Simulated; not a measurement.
# Na_Mg in MgF2 (P4_2/mnm), charge +1, part 2 of 2

One charge state (+1) of a substitutional impurity in MgF2 (P4_2/mnm), run in a cell of 72 host atoms with 1 Mg taken out and 1 Na put in.

Plane-wave PAW DFT, PBEsol; relaxation and single points of a defect supercell at fixed charge in a uniform background.

So far: The starting structure; Relaxing the atoms, PBEsol.

### 3. Levels and charges at this geometry

Level of this step: plane-wave PAW DFT, PBEsol; single point of a charged defect supercell on the structure relaxed with PBEsol; PAW set soft_1.

Defect states can disperse in a cell of this size, so the energy is taken again at a 2×2×2 shifted mesh, on the relaxed structure. This run also reports how far each state near the gap is spread, and the spin density at the nuclei.

The sampling is now a 2×2×2 shifted mesh.

File qp1_M2.point/input.yaml:

```yaml
crystal:
  checkpoint: "../qp1_M2.relax_smeared.run"
  host: checkpoint
total_charge: 1
basis:
  ecutwfc: 420
  xc_grid: 2
hamiltonian:
  xc: pbesol
  pseudopotentials: { kind: paw, paw: { folder: soft_1 }, xc_functional: pbe }
kpoints:
  mp_grid: { grid: [2, 2, 2], shift: [0.5, 0.5, 0.5] }
magnetization:
  spin_polarized: true
  initial_magnetization: 2
  spin_locking: { lock_magnetization: hard }
scf:
  occupations: { method: fermi_dirac, width: 0.01 }
  max_iter: 100
output:
  forces: true
  eigenvalues: true
  charged_corrections:
    epsilon: [2.03, 2.03, 2.06]
    static_epsilon: [5.73, 5.73, 4.84]
    defect_position: [0.5, 0.5, 0.666667]
  eigenstates: { localisation: true }
  populations: true
  efg: {}
checkpoint:
  read: "../qp1_M2.relax_smeared.run"
  write: "../qp1_M2.point.run"
  compress: false
  write_wavefunctions: false
  write_every: 100000
```

Run with:

```console
$ dft run input.yaml --threads 4 --pin off --max-ram 15073MiB --backend cpu --events-out ev --progress --plain --runs-dir out
```

Numbers of over 12 decimals in the logs are rounded to 6 here.

Log:

```text
[...]
crystal.checkpoint: the structure is that of <dir>, a `relax` run, at its step 5: its result, under pbesol at a charge of 1 e; 72 atoms read, 0 with a starting moment; crystal.structure_sha256 for this input is
[...]
Crystal: 72 atoms, lattice volume = 791.292 Å³
Basis set: ecut = 420 eV, 15483 PW (Γ), exchange–correlation on 128×128×128 points (8 copies of the dense FFT grid, shifted against one another)
Bands: 360, of which v1, the nominal top of the filled ones, is band 287 counted from 1 (286 counted from 0)
Symmetry: 1 space group operations
[...]
k-points: 4 of 8 (time reversal used)
[...]
Stability of the state it starts from, as read at its close in the collinear treatment: not read negative (Ritz values of 1 − χ₀K, real part plus size of imaginary part, from 1.0 to 1.1, by its mixing steps under no symmetry); [...]
Starting moments: Σ|m| = 2 μB on 72 of 72 sites; this step starts from the density that it was given
[...]
iter 1 solved again at ethr=2.80e-6 eV; its pass at ethr=3.10e-3 eV (dr2=1.61e-2 eV) is discarded
SCF iter   1: F=—  HF=-83990.327024 eV  |F-HF|=—  |Δ(HF+E_count)|=         —  Δρ=1.61e-3 (↑1.08e-5 ↓1.61e-3)  dr2=1.59e-2  dr2_m=4.71e-3  M=2.000 μB ∫|m|=2.137 μB  β_m=0.30  ethr=2.80e-6  ⟨swp⟩=5.5  Hψ=18471  notcnv=0
[...]
spin=Collinear: Kerker preconditioning applied to the charge; magnetization (m = ρ↑ − ρ↓) channel mixes plain (no charge-response kernel on spin).
SCF iter   2: F=—  HF=-83990.327654 eV  |F-HF|=—  |Δ(HF+E_count)|=   6.30e-4  Δρ=2.35e-3 (↑1.87e-4 ↓2.35e-3)  dr2=4.33e-2  dr2_m=9.12e-3  M=2.000 μB ∫|m|=2.136 μB  β_m=0.18  ethr=2.78e-6  ⟨swp⟩=2.0  Hψ=4053  notcnv=0  recentre
[...]
SCF iter  21: F=-83990.328168 eV  HF=-83990.328168 eV  |F-HF|=1.54e-9  |Δ(HF+E_count)|=  1.31e-10  Δρ=2.93e-7 (↑1.78e-7 ↓2.93e-7)  dr2=2.49e-9  dr2_m=1.60e-10  M=2.000 μB ∫|m|=2.136 μB  ethr=1.00e-12  ⟨swp⟩=2.0  Hψ=4110  notcnv=0
SCF 1 converged in 21 iterations: F = -83990.328168 eV  dr2 = 2.49e-9
[...]
SCF converged after 21 iterations
[...]
Magnetization: 2.0000 μB (288.0000 up, 286.0000 down)
Absolute magnetization: 2.1369 μB (∫|ρ↑−ρ↓|, with the PAW one-centre terms)
[...]
Per-site moments (μB) at R_I (Å): [(-0.000262548, 0.820286), (-0.00019783, 0.817158), (0.046039, 0.825267), [... 69 left out ...]
Free energy (F): -83990.328168 eV
[...]
Internal energy: -83990.311369 eV  (E = F + TS)
E sigma→0 (E₀):  -83990.319769 eV
Entropy (-TS):   -0.016799 eV (-0.233 meV/atom)
Fermi energy:    1.867356 (↑ 5.784718, ↓ 1.859467) eV
[...]
--- Forces (eV/Å), atoms counted from 1 ---
  atom   1  Mg     0.00031546     0.00043302     0.00339078
  atom   2  Mg    -0.00104239    -0.00112064     0.00247324
  [... 12 atoms left out ...]
  atom  15  F      0.00021511     0.00117622     0.00045233
  [... 12 atoms left out ...]
  atom  28  F      0.00316398     0.00436615     0.00605035
  [... 4 atoms left out ...]
  atom  33  F     -0.00260003    -0.00377151    -0.00008256
  atom  34  F     -0.00395219    -0.00272146    -0.00600479
  [... 13 atoms left out ...]
  atom  48  F      0.00444895     0.00274349     0.00641133
  [... 5 atoms left out ...]
  atom  54  F     -0.00263594    -0.00394884    -0.00602166
  [... 1 atom left out ...]
  atom  56  Mg     0.00552546     0.00439562     0.00877957
  [... 5 atoms left out ...]
  atom  62  Mg    -0.00577958    -0.00558401    -0.00845652
  [... 5 atoms left out ...]
  atom  68  Na     0.00064984    -0.00045453    -0.00014551
  [... 2 atoms left out ...]
  atom  71  F     -0.00112388    -0.00148584    -0.00025159
  [... 1 atom left out ...]
  max |Σ_I F_I| component: 1.40e-6 eV/Å
--- PAW observables at the nuclei: V_zz in 10²¹ V/m², potentials from the cell's mean, atoms counted from 1 ---
  [... 28 lines on atoms farther from the defect left out ...]
  atom  15  F  V_zz =    -2.662954   η = 0.8808   by run symmetry: allowed
            electrostatic potential = -735.548542 V   contact ρ = 3115.837512 e/Å³   contact ρ_s (e/Å³): all electrons +0.025187, valence +0.242154
  [... 24 lines on atoms farther from the defect left out ...]
  atom  28  F  V_zz =    -4.711562   η = 0.3812   by run symmetry: allowed
[...]
atom  33  F  V_zz =    -3.645111   η = 0.4884   by run symmetry: allowed
[...]
atom  34  F  V_zz =    -4.707037   η = 0.3792   by run symmetry: allowed
[...]
atom  48  F  V_zz =    -4.708100   η = 0.3801   by run symmetry: allowed
[...]
atom  54  F  V_zz =    -4.711774   η = 0.3821   by run symmetry: allowed
[...]
atom  56  Mg V_zz =    +0.422427   η = 0.4611   by run symmetry: allowed
[...]
atom  62  Mg V_zz =    +0.422353   η = 0.4614   by run symmetry: allowed
[...]
atom  68  Na V_zz =    -0.766272   η = 0.9549   by run symmetry: allowed
[...]
atom  71  F  V_zz =    -2.660214   η = 0.8783   by run symmetry: allowed
[...]
F Makov-Payne    = n/a  (the rows are of the electrons' constant alone; dft place-levels tells what screens the charge)
[...]
--- Band table (eV; the first three rows and the last of 8) ---
[...]
[... further k-points left out ...]
--- Löwdin populations: 72 sites ---
  site symbol       q [e]    m [muB]
     0     Mg      8.3412    -0.0008
     1     Mg      8.3412    -0.0006
  [... 12 atoms left out ...]
    14      F      7.6776     0.1287
  [... 12 atoms left out ...]
    27      F      7.6706     0.1415
  [... 4 atoms left out ...]
    32      F      7.7520     0.0282
    33      F      7.6708     0.1413
  [... 13 atoms left out ...]
    47      F      7.6707     0.1414
  [... 5 atoms left out ...]
    53      F      7.6706     0.1416
  [... 1 atom left out ...]
    55     Mg      8.3361    -0.0016
  [... 5 atoms left out ...]
    61     Mg      8.3361    -0.0016
  [... 5 atoms left out ...]
    67     Na      8.2335    -0.0021
  [... 2 atoms left out ...]
    70      F      7.6776     0.1286
  [... 1 atom left out ...]
  spilling = 0.004013 (of n_electrons = 574.000000)
```

Wall time 5.2 min (4 threads of Arm Neoverse V1, shared host); peak memory 5.4 GiB.

Under PBEsol at a 2×2×2 shifted mesh the largest force component on this structure is 0.01 eV/Å.

States next to the filling edge at the first k-point, on the run's own zero (eigenstates.tsv). The participation number counts the atoms that a state is spread over, of 72; bands count from 0.

| spin | band | energy (eV) | occupation | participation | largest share on | share |
| --- | --- | --- | --- | --- | --- | --- |
| down | 281 | 1.728 | 1.00 | 28.9 | F48 | 0.06 |
| down | 282 | 1.764 | 1.00 | 32.6 | F48 | 0.06 |
| down | 283 | 1.766 | 1.00 | 18.5 | F28 | 0.10 |
| down | 284 | 1.848 | 0.76 | 19.7 | F34 | 0.10 |
| down | 285 | 1.856 | 0.58 | 9.1 | F71 | 0.22 |
| down | 286 | 1.860 | 0.49 | 19.7 | F28 | 0.09 |
| down | 287 | 2.022 | 0.00 | 38.0 | F28 | 0.05 |
| down | 288 | 9.710 | 0.00 | 70.1 | F11 | 0.02 |
| down | 289 | 10.893 | 0.00 | 55.4 | F33 | 0.03 |
| down | 290 | 10.956 | 0.00 | 53.5 | F3 | 0.04 |
| down | 291 | 11.046 | 0.00 | 58.1 | F11 | 0.03 |
| up | 282 | 1.604 | 1.00 | 34.6 | F23 | 0.06 |
| up | 283 | 1.642 | 1.00 | 31.5 | F41 | 0.06 |
| up | 284 | 1.654 | 1.00 | 31.7 | F57 | 0.06 |
| up | 285 | 1.671 | 1.00 | 33.9 | F29 | 0.05 |
| up | 286 | 1.689 | 1.00 | 38.8 | F69 | 0.04 |
| up | 287 | 1.875 | 1.00 | 47.1 | F24 | 0.03 |
| up | 288 | 9.696 | 0.00 | 70.1 | F11 | 0.02 |
| up | 289 | 10.874 | 0.00 | 55.4 | F33 | 0.03 |
| up | 290 | 10.939 | 0.00 | 53.5 | F3 | 0.04 |
| up | 291 | 11.028 | 0.00 | 58.7 | F11 | 0.03 |
| up | 292 | 11.920 | 0.00 | 63.6 | F3 | 0.03 |

Löwdin populations of the atoms near the centre, and their excess over far atoms of the same element, which can also hold differences between inequivalent host sites (the log counts sites from 0):

| atom | distance from the centre (Å) | electrons | excess |
| --- | --- | --- | --- |
| Na68 | 0.01 | 8.233 | - |
| F71 | 2.12 | 7.678 | -0.077 |
| F15 | 2.13 | 7.678 | -0.077 |
| F34 | 2.20 | 7.671 | -0.084 |
| F28 | 2.20 | 7.671 | -0.084 |
| F54 | 2.20 | 7.671 | -0.084 |
| F48 | 2.20 | 7.671 | -0.084 |
| Mg56 | 3.08 | 8.336 | -0.005 |

The largest moments in the atoms' spheres: F54 0.13, F28 0.13, F48 0.13, F34 0.13, F15 0.12, F71 0.12 μB.

Contact couplings A = (2/3) μ0 ge μB gN μN ρs / (2S h), for each element's most abundant magnetic isotope:

| atom | isotope | distance from the centre (Å) | contact spin density (e/Å³) | A (MHz) |
| --- | --- | --- | --- | --- |
| F54 | 19F | 2.20 | 0.0259 | 8.1 |
| F28 | 19F | 2.20 | 0.0259 | 8.1 |
| F48 | 19F | 2.20 | 0.0259 | 8.1 |
| F34 | 19F | 2.20 | 0.0258 | 8.1 |
| F15 | 19F | 2.13 | 0.0252 | 7.9 |
| F71 | 19F | 2.12 | 0.0252 | 7.8 |
| F9 | 19F | 3.66 | 0.0113 | 3.5 |
| F59 | 19F | 3.66 | 0.0112 | 3.5 |
| F3 | 19F | 3.66 | 0.0108 | 3.4 |
| F65 | 19F | 3.66 | 0.0107 | 3.4 |

From the caveats of place-levels on the PBEsol run of this state at a 2×2×2 shifted mesh, each cut to its opening words:

- charge +1 (2 μB): it parts from the run at its places by a charge that spreads by about 3.7 Å along one vector (1.6 Å or more is wide), by its potential at epsilon [2.03, 2.03, [...]
- charge +1 (2 μB): its moments are held at its close (magnetization.spin_locking), by a field of 0.008 eV a Bohr magneton, and its energy and levels are of the state that this [...]

### 4. Outcome

```yaml
charge: +1
total_moment: 2.00 μB, locked in the input
energy_over_the_lowest_state_of_this_charge_uncorrected: 0.04 eV
energy_gained_in_the_first_finished_relaxation_of_this_state_as_set_up: 1.41 eV, from the randomly displaced start
largest_displacement_from_the_ideal_sites: 0.20 Å
neighbours_of_na68: F 2.12, F 2.12, F 2.20, F 2.20, F 2.20, F 2.20 Å
move_of_na68_off_its_site: 0.00 Å
states_at_the_filling_edge: filled in part
largest_moment_in_an_atom_s_sphere: 0.13 μB on F54; 5 others come within a tenth of that
```

What this shows: At charge +1 the cell relaxes by 1.41 eV from its start (a figure that depends in part on that start) in its first finished relaxation; after the last one (PBEsol) atoms stand up to 0.20 Å from the ideal sites. place-levels (PBEsol) holds charge +1 at 0 μB (lowest) and 2 μB (0.07 eV over the lowest), and puts (+1/0) at 0.00 eV (with band filling) above the valence top, with a gap of 6.89 eV. Another run of this charge, with another spin or start, lies 0.04 eV lower under PBEsol at a 2×2×2 shifted mesh, a margin that sampling or further relaxation can turn. The energy fell by 1.414 eV from the randomly displaced start; against the sites as typed, F28 ends farthest off, by 0.20 Å, once the mean shift is taken out. Under PBEsol at a 2×2×2 shifted mesh, some levels at the filling edge are filled in part, under a smearing of 0.01 eV. Under PBEsol the spin or a carrier reads as spread out; as far as it is, those hyperfine couplings shrink as the cell grows and aren't those of a centre alone. Fixed occupations did not converge here, and a width of 0.01 eV did. Limits: PBEsol makes the gap too small and tends to spread out bound carriers.

[Logs are printed without paths, hosts, clocks, repeated set-up lines and the standing remarks that a program may print on its own settings, such as how far it seeks lower states.]

[Hosts, paths, dates, database ids (printed as entryN), source tags and the programs' standing remarks are cut or masked in the printed files.]

[A defect's name tells the site on which it was built; relaxed atoms can leave that site.]

[For some hosts the program warned that the k-mesh of the response run may be too coarse for force constants and the static dielectric constant; such warnings are not shown here.]
